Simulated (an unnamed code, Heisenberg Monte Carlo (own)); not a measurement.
## MnTlF3: checking a spin model with pencil and paper

The couplings of MnTlF3 come from one DFT run. What ordering temperature do they give in mean field, and can the program's values be reproduced by hand?

Program: the unnamed code. Level of theory: LDA with U = 4 eV on Mn d; plane-wave spin-polarised DFT, collinear, default PAW files, exchange couplings from one run's states. Results are calculated unless marked as measured.

In doubt: couplings from runs with rigid moments are approximate, which bears on exchange couplings and what follows from them.

## 1. Starting point

It takes space group Cm (No. 8, monoclinic). Conventional cell: a = 5.991 Å, b = 5.990 Å, c = 4.234 Å, α = 90.00°, β = 90.03°, γ = 90.00°. Mn has 6 F at 2.12 Å nearest. Nearest to Tl lie 12 F at 2.96 to 3.03 Å. F has 2 Mn at 2.12 Å nearest. Nearest to F lie 2 Mn at 2.12 Å. Farther neighbours and most contacts between anions are not listed.

## 2. Given

File input.yaml:

```yaml
crystal:
  lattice:
    - [5.9905769958, -5.990187503, 0.0]
    - [5.9905769958, 0.0, 0.0]
    - [2.9934303453, -2.9950937515, 4.2336875318]
  atoms:
    - { symbol: Mn, position: [0.755955265, 0.4977693, 0.48808947], spin: 4.2 }
    - { symbol: Mn, position: [0.255955265, 0.4977693, 0.48808947], spin: -4.2 }
    - { symbol: Tl, position: [0.5046616, 0.99551631, 0.9906768] }
    - { symbol: Tl, position: [0.0046616, 0.99551631, 0.9906768] }
    - { symbol: F, position: [0.007066185, 0.49752358, 0.48642039] }
    - { symbol: F, position: [0.507066185, 0.49752358, 0.48642039] }
    - { symbol: F, position: [0.50616307, 0.50078372, 0.98767386] }
    - { symbol: F, position: [0.00616307, 0.50078372, 0.98767386] }
    - { symbol: F, position: [0.506513425, 0.99807634, 0.48642039] }
    - { symbol: F, position: [0.006513425, 0.99807634, 0.48642039] }
magnetization:
  spin_polarized: true
kpoints:
  mp_grid: { grid: [3, 6, 6] }
  band_path:
    path:
      - [0.0, 0.0, 0.0]
      - [-0.7502379901, 0.0, -0.3751189951]
      - [-0.2497620099, 0.0, -0.6248810049]
      - [0.0, 0.0, -0.5]
      - [0.0, 0.0, 0.0]
      - [-0.5, -0.5, -0.5]
      - [-0.9998447627, -0.5, -0.7499223814]
    npoints: 11
hamiltonian:
  xc: lda
  hubbard:
    sites: [{ species: Mn, l: d, u_eff: 4.0, starting_ns: occupation_matrices }]
    projectors: ortho-atomic
scf:
  occupations: { method: fermi_dirac, width: 0.05 }
  lower_state_search: "off"
output:
  write_bands: true
  eigenstates:
    nscf_kmesh: { grid: [4, 8, 8] }
    top_band: c98
    exchange_couplings: { magnetic: [{ species: Mn }] }
checkpoint:
  read: ground.run
```

On the command line:

```
$ dft run input.yaml --threads 4 --pin off --max-ram 8192MiB --backend cpu --events-out ev --progress --plain --runs-dir out
```

Numbers of over 12 decimals in the logs are rounded to 6 here.

The program printed:

```text
[...]
k-point 1 ↑: bands = [... 45 lower, 4.2096, 4.2362, 5.6262, 5.6466, 11.2665, 11.2672, 11.4078, 11.4824, ... 11 higher]
  k-point 2 ↑: bands = [... 45 lower, 4.4141, 4.7315, 5.4798, 5.6271, 9.7923, 10.6862, 10.6870, 11.5050, ... 11 higher]
  k-point 33 ↓: bands = [... 45 lower, 4.6617, 4.8888, 5.6075, 5.6912, 10.1038, 10.3172, 11.0595, 11.4181, ... 11 higher]
Occupation matrices written to <dir>
[key lines of the parts left out:]
SCF converged after 13 iterations
Magnetization: 0.0000 μB (49.0000 up, 49.0000 down)
Free energy (F): -34739.836493 eV
Fermi energy:    7.449172 eV
```

Run time: 14 min. Hardware: 4 threads of Arm Neoverse V2, shared host; peak memory 3 GiB.

This run about the antiferromagnetic state, at constrained moments, gave the couplings below. The convention is E = −Σ J_ij e_i·e_j over ordered pairs of unit vectors, so every pair counts twice and J > 0 favours parallel moments. The Mn atoms that carry the moments see the same couplings, so one of them stands for all; s is +1 for neighbours whose moment is parallel in this state and −1 for opposed ones.

| distance (Å) | neighbours z | s | J (meV) |
| --- | --- | --- | --- |
| 4.23 | 6 | -1 | -2.14 |
| 5.99 | 12 | +1 | -0.0538 |

Shells beyond 5.99 Å are left out: from this cut on the running sum stays, over the next shells, within 2.5 % of the sum out to 10.4 Å, so closeness to the program's value is partly built in; the exercise shows the formula.

## 3. Mean-field temperature

In mean field each spin sees h = 2 J₀ m along its own direction, with J₀ = Σ z s J (the 2 comes from counting each pair twice). For classical unit spins m = coth x − 1/x with x = h/k_BT, which is x/3 for small x, so order sets in at k_BT = 2 J₀/3.

| distance (Å) | z × s × J | term (meV) | running J₀ (meV) | 2 J₀/3k_B (K) |
| --- | --- | --- | --- | --- |
| 4.23 | 6 × (-1) × (-2.14) | 12.8 | 12.8 | 99.3 |
| 5.99 | 12 × (+1) × (-0.0538) | -0.646 | 12.2 | 94.3 |

With k_B = 0.08617 meV/K: T = 2 × 12.19 / (3 × 0.08617) = 94.3 K. The program, summing all shells, gives 95.2 K.

## 4. A check against total energies

The energy of a collinear order is −Σ z s J a spin, with the signs s of that order. Summed by program over every pair out to 10.4 Å, against the free energies of self-consistent runs at a smearing of 0.05 eV (meV a magnetic atom, above «antiferro q=(1/2,1/2,1/2) +−»; q in fractions of the reciprocal vectors of the smallest cell):

| typed order | from the couplings | self-consistent | largest moment (μB) |
| --- | --- | --- | --- |
| antiferro q=(0,1/2,1/2) +− | 7.88 | 7.80 | 4.21 |
| antiferro q=(0,0,1/2) +− | 16.4 | 16.6 | 4.21 |
| ferro + | 25.9 | 27.0 | 4.22 |

## 5. Outcome

```json
{
  "J₀ from the table": "12.2 meV",
  "mean-field temperature by hand": "94.3 K",
  "mean-field temperature of the program": "95.2 K"
}
```

In words: The table gives J₀ = 12.2 meV and a mean-field temperature of 94.3 K, 0.90 % from the program's value. Summed by distance, the neighbours at 4.23 Å support the order most, with 12.8 meV. The negative terms, 1 of 2, work against the order and lower J₀ by 0.646 meV together. The couplings miss the energies of the other orders by up to 4 %; leaving out the last 1 Å of pairs moves the sums by up to 0.0336 meV. Fluctuations lower the estimate: 61.6 K by Tyablikov, 63.3 K by Monte Carlo (own code), smoothed heat-capacity peak and 69.8 K by its susceptibility peak, against 95.2 K in mean field.

What this leaves open: In sibling runs with other settings (the kind of rotation and the Hubbard U; 6 of 6 at rigid moments) the mean-field temperature, where this order stays the lowest by its couplings, runs from 71.3 to 309 K. This exercise is set only for crystals whose listed pairs give the program's mean-field value within 4 %, so that agreement is no test of the method. Temperatures are for classical spins of fixed length. The cell is a computed entry of a database, at its computed volume; whether it is the phase that this substance takes at low temperature was not checked, so the results belong to this structure alone. The program's own search for lower states was off in the run that this rests on.

[Logs and program files are shortened in this print: banners, set-up blocks, solver, clock and traceback lines can be left out without a mark of their own.]

[Logs are printed without paths, hosts, clocks, repeated set-up lines and the standing remarks that a program may print on its own settings, such as how far it seeks lower states.]

[Hosts, paths, dates, database ids (printed as entryN), source tags and the programs' standing remarks are cut or masked in the printed files.]

[Where a cell is said to come from a database of computed structures, the database is the Materials Project.]
